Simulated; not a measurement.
# Charge state +1 of Ag_Al in AlN (F-43m), part 2 of 2

One charge state (+1) of a substitutional impurity in AlN (F-43m), run in a cell of 54 host atoms with 1 Al taken out and 1 Ag put in.

Plane-wave PAW DFT, r2SCAN; relaxation and single points of a defect supercell at fixed charge in a uniform background.

So far: Starting point; Relaxation, r2SCAN.

## Step 3: Single point on the relaxed structure

Level of this step: plane-wave PAW DFT, r2SCAN; single point of a charged defect supercell on the structure relaxed with r2SCAN; PAW set soft_1.

Defect states can disperse in a cell of this size, so the energy is taken again at a 2×2×2 shifted mesh, on the relaxed structure. This run also reports how far each state near the gap is spread, and the spin density at the nuclei.

The sampling is now a 2×2×2 shifted mesh.

Input file qp1_M1.point/input.yaml:

```yaml
crystal:
  checkpoint: "../qp1_M1.relax.run"
  host: checkpoint
total_charge: 1
basis:
  ecutwfc: 500
  xc_grid: 2
hamiltonian:
  xc: r2scan
  pseudopotentials: { kind: paw, paw: { folder: soft_1 } }
kpoints:
  mp_grid: { grid: [2, 2, 2], shift: [0.5, 0.5, 0.5] }
magnetization:
  spin_polarized: true
  initial_magnetization: 1
  spin_locking: { lock_magnetization: hard }
scf:
  occupations: { method: fermi_dirac, width: 0.01 }
  max_iter: 80
output:
  forces: true
  eigenvalues: true
  charged_corrections:
    epsilon: 4.64
    static_epsilon: 8.51
    defect_position: [0.333333, 0.666667, 0.666667]
  eigenstates: { localisation: true }
  populations: true
  efg: {}
checkpoint:
  read: "../qp1_M1.relax.run"
  write: "../qp1_M1.point.run"
  compress: false
  write_wavefunctions: false
  write_every: 100000
```

The run is started by

```sh
> dft run input.yaml --threads 4 --pin off --max-ram 7536MiB --backend cpu --events-out ev --progress --plain --runs-dir out
```

Numbers of over 12 decimals in the logs are rounded to 6 here.

The log of the run:

```text
[...]
crystal.checkpoint: the structure is that of <dir>, a `relax` run, at its step 6: its result, under r2scan at a charge of 1 e; 54 atoms read, 0 with a starting moment; crystal.structure_sha256 for this input is
Ag: output.efg is read without spin–orbit coupling, which moves field gradients at and beside such atoms by some per cent and up to a factor of two; PAW files take it under magnetization.noncollinear and magnetization.spin_orbit
[...]
Crystal: 54 atoms, lattice volume = 563.102 Å³
Basis set: ecut = 500 eV, 14331 PW (Γ), exchange–correlation on 144×144×144 points (8 copies of the dense FFT grid, shifted against one another)
Bands: 170, of which v1, the nominal top of the filled ones, is band 116 counted from 1 (115 counted from 0)
Symmetry: 1 space group operations
[...]
k-points: 4 of 8 (time reversal used)
[...]
Stability of the state it starts from, as read at its close in the collinear treatment: not read, because the mixer in use, unlike msr1, does not test its closes by its own steps (another_mixer); its run was given moments
Starting moments: Σ|m| = 1 μB on 54 of 54 sites; this step starts from the density that it was given
[...]
SCF iter  10: F=-32131.108411 eV  HF=-32131.108411 eV  |F-HF|=1.43e-8  |Δ(HF+E_count)|=   9.21e-8  Δρ=2.15e-6 (↑2.15e-6 ↓2.09e-6)  dr2=5.51e-8  dr2_τ=7.55e-10  dr2_m=6.61e-10  M=1.000 μB ∫|m|=2.420 μB  ethr=4.33e-11  ⟨swp⟩=13.8  Hψ=6704  notcnv=0
SCF 1 converged in 10 iterations: F = -32131.108411 eV  dr2 = 5.51e-8
[...]
this state was not tested for a lower state beside it, because the mixer in use, unlike msr1, does not test its closes by its own steps (another_mixer; see scf.mixing.algorithm and scf.lower_state_search)
SCF converged after 10 iterations
Magnetization: 1.0000 μB (116.0000 up, 115.0000 down)
Absolute magnetization: 2.4743 μB (∫|ρ↑−ρ↓|, with the PAW one-centre terms)
[...]
Per-site moments (μB) at R_I (Å): [(1.4334198810351318e-5, 0.779066), (0.000426392, 0.777574), (1.941533306192807e-5, 0.778983), [... 51 left out ...]
Free energy (F): -32131.108411 eV
[...]
Internal energy: -32131.108411 eV  (E = F + TS)
E sigma→0 (E₀):  -32131.108411 eV
Fermi energy:    7.593538 (↑ 7.569895, ↓ 7.650140) eV
[...]
--- Forces (eV/Å), atoms counted from 1 ---
  atom   1  Al     0.04454229     0.03382328     0.01890274
  atom   2  N     -0.06123933    -0.04622484    -0.03412273
  [... 15 atoms left out ...]
  atom  18  N     -0.13418428    -0.02555482     0.10528293
  [... 2 atoms left out ...]
  atom  21  Al    -0.07060370     0.01529261     0.01337372
  [... 1 atom left out ...]
  atom  23  Al     0.01956042    -0.11158235     0.02208792
  [... 6 atoms left out ...]
  atom  30  N      0.10810411    -0.02047107     0.11205118
  atom  31  Al     0.03477281     0.04073410    -0.03449576
  [... 2 atoms left out ...]
  atom  34  N      0.10216892    -0.02591998    -0.13045766
  atom  35  Ag     0.02190396     0.10501984     0.01538262
  atom  36  N     -0.16022799    -0.04123344    -0.15751478
  [... 14 atoms left out ...]
  atom  51  Al    -0.02406252    -0.14174961     0.08066561
  [... 1 atom left out ...]
  atom  53  Al    -0.03479569     0.03998816     0.03534079
  [... 1 atom left out ...]
  max |Σ_I F_I| component: 2.12e-2 eV/Å
--- PAW observables at the nuclei: V_zz in 10²¹ V/m², potentials from the cell's mean, atoms counted from 1 ---
  [... 34 lines on atoms farther from the defect left out ...]
  atom  18  N  V_zz =    +7.443028   η = 0.0066   by run symmetry: allowed
            electrostatic potential = -516.089590 V   contact ρ = 1413.049624 e/Å³   contact ρ_s (e/Å³): all electrons +0.404908, valence +0.821885
  [... 4 lines on atoms farther from the defect left out ...]
  atom  21  Al V_zz =    +1.019892   η = 0.4732   by run symmetry: allowed
[...]
atom  23  Al V_zz =    +0.836167   η = 0.6096   by run symmetry: allowed
[...]
atom  30  N  V_zz =    +8.461074   η = 0.0137   by run symmetry: allowed
[...]
atom  31  Al V_zz =    +0.926480   η = 0.4517   by run symmetry: allowed
[...]
atom  34  N  V_zz =    +7.439727   η = 0.0067   by run symmetry: allowed
[...]
atom  35  Ag V_zz =    +1.193087   η = 0.2465   by run symmetry: allowed
[...]
atom  36  N  V_zz =    +7.185034   η = 0.0085   by run symmetry: allowed
[...]
atom  51  Al V_zz =    +1.030715   η = 0.4070   by run symmetry: allowed
[...]
atom  53  Al V_zz =    +0.926554   η = 0.4504   by run symmetry: allowed
[...]
--- Charged-cell corrections in eV (Makov–Payne, q = +1.000 e, ε = 4.640 of the electrons, 8.510 with the ions) ---
[...]
E_corr1          = +0.542727  (monopole, q²α_M/2εL)
  F Makov-Payne    = n/a  (the rows are of the electrons' constant alone; dft place-levels tells what screens the charge)
[...]
--- Band table (eV; the first three rows and the last of 8) ---
[...]
[... further k-points left out ...]
--- Löwdin populations: 54 sites ---
  site symbol       q [e]    m [muB]
     0     Al      1.8728     0.0000
     1      N      6.0392     0.0006
  [... 15 atoms left out ...]
    17      N      5.8961     0.4221
  [... 2 atoms left out ...]
    20     Al      1.8937    -0.0129
  [... 1 atom left out ...]
    22     Al      1.8911    -0.0118
  [... 6 atoms left out ...]
    29      N      5.8661    -0.4901
    30     Al      1.8936    -0.0067
  [... 2 atoms left out ...]
    33      N      5.8961     0.4217
    34     Ag     17.8913     0.1425
    35      N      5.9075     0.3893
  [... 14 atoms left out ...]
    50     Al      1.8945    -0.0077
  [... 1 atom left out ...]
    52     Al      1.8937    -0.0067
  [... 1 atom left out ...]
  spilling = 0.007506 (of n_electrons = 231.000000)
```

Elapsed: 1.9 min, on 4 threads of Arm Neoverse V1, shared host; peak memory 3 GiB; 7.4 min of CPU time.

Under r2SCAN at a 2×2×2 shifted mesh the largest force component on this structure is 0.16 eV/Å, so it isn't at rest in these settings.

From eigenstates.tsv, first k-point; energies on the run's zero. The participation number counts the atoms that a state is spread over, of 54; bands count from 0.

```csv
spin,band,energy (eV),occupation,participation,largest share on,share
down,109,6.629,1.00,28.0,N22,0.06
down,110,6.697,1.00,30.1,N36,0.06
down,111,6.723,1.00,29.9,N36,0.07
down,112,6.891,1.00,25.1,N44,0.07
down,113,6.897,1.00,26.5,N38,0.06
down,114,7.434,1.00,7.7,N30,0.25
down,115,8.083,0.00,6.3,N36,0.28
down,116,8.348,0.00,5.7,N18,0.25
down,117,12.156,0.00,48.0,Ag35,0.05
down,118,12.293,0.00,51.0,N10,0.03
down,119,12.316,0.00,47.3,Al27,0.04
up,110,6.669,1.00,28.8,N38,0.06
up,111,6.676,1.00,31.0,N50,0.06
up,112,6.873,1.00,24.4,N2,0.07
up,113,6.887,1.00,25.3,N44,0.07
up,114,7.127,1.00,6.8,N36,0.28
up,115,7.386,1.00,7.5,N18,0.20
up,116,8.167,0.00,5.0,N30,0.38
up,117,12.070,0.00,42.8,Ag35,0.07
up,118,12.266,0.00,50.1,N10,0.03
up,119,12.317,0.00,47.2,Al9,0.04
up,120,12.318,0.00,47.3,Al9,0.04
```

Under r2SCAN at the first k-point of a 2×2×2 shifted mesh, the highest filled state is spin down, spread over 8 of 54 atoms, and the lowest empty one, 0.65 eV above it, is spin down, spread over 6 of 54 atoms.

Löwdin populations of the atoms near the centre, and their excess over far atoms of the same element, which can also hold differences between inequivalent host sites (the log counts sites from 0):

```
atom  distance from the centre (Å)  electrons  excess
Ag35                          0.02     17.891       -
 N36                          2.11      5.908  -0.126
 N34                          2.13      5.896  -0.137
 N18                          2.13      5.896  -0.137
 N30                          2.16      5.866  -0.167
Al53                          3.12      1.894   0.021
Al31                          3.12      1.894   0.021
Al23                          3.13      1.891   0.018
```

The largest moments in the atoms' spheres: N30 -0.32, N18 0.28, N34 0.28, N36 0.26, Ag35 0.16, N32 0.05 μB.

From the caveats of place-levels on the r2SCAN run of this state at a 2×2×2 shifted mesh, each cut to its opening words:

- charge +1 (1 μB): its alignment with the host at atomic sites is doubtful: the mean over the far sites moves by -0.0637 eV from their farther parts to their nearer, more than [...]
- charge +1 (1 μB): flagged: stability check not made

## Step 4: Outcome

- charge: +1
- total moment: 1.00 μB, locked in the input
- energy over the lowest state of this charge, uncorrected: 0.12 eV
- energy gained in the first finished relaxation of this state as set up: 3.94 eV, from the randomly displaced start
- largest displacement from the ideal sites: 0.27 Å
- neighbours of Ag35: N 2.12, N 2.12, N 2.13, N 2.16, Al 3.12, Al 3.12, Al 3.12, Al 3.12, Al 3.13, Al 3.14, Al 3.14, Al 3.14, Al 3.14, Al 3.14 Å
- correction by place-levels, image charge and alignment (r2SCAN): 0.58 eV
- move of Ag35 off its site: 0.02 Å
- highest filled state at the first k-point: spin down, spread over 8 of 54 atoms
- lowest empty state at the first k-point: 0.65 eV above it, spin down, spread over 6 of 54 atoms
- largest moment in an atom's sphere: -0.32 μB on N30

What this shows: At charge +1 the cell relaxes by 3.94 eV from its start (a figure that depends in part on that start) in its first finished relaxation; after the last one (r2SCAN) atoms stand up to 0.27 Å from the ideal sites; at the first k-point the highest filled state is spread over 8 of 54 atoms and the lowest empty one lies 0.65 eV above it. place-levels (r2SCAN) holds charge +1 at 3 μB (lowest) and 1 μB (0.10 eV over the lowest), and puts (+1/0) at 0.69 eV above the valence top, with a gap of 3.92 eV. Another run of this charge, with another spin or start, lies 0.12 eV lower under r2SCAN at a 2×2×2 shifted mesh, a margin that sampling or further relaxation can turn. The energy fell by 3.944 eV from the randomly displaced start; against the sites as typed, N30 ends farthest off, by 0.27 Å, once the mean shift is taken out. What this leaves open: r2SCAN makes the gap too small and tends to spread out bound carriers; spin–orbit coupling, which can matter with heavy atoms, is left out; force components of up to 0.16 eV/Å remain in a run at the final settings.

[Logs are printed without paths, hosts, clocks, repeated set-up lines and the standing remarks that a program may print on its own settings, such as how far it seeks lower states.]

[Hosts, paths, dates, database ids (printed as entryN), source tags and the programs' standing remarks are cut or masked in the printed files.]

[A defect's name tells the site on which it was built; relaxed atoms can leave that site.]

[For some hosts the program warned that the k-mesh of the response run may be too coarse for force constants and the static dielectric constant; such warnings are not shown here.]
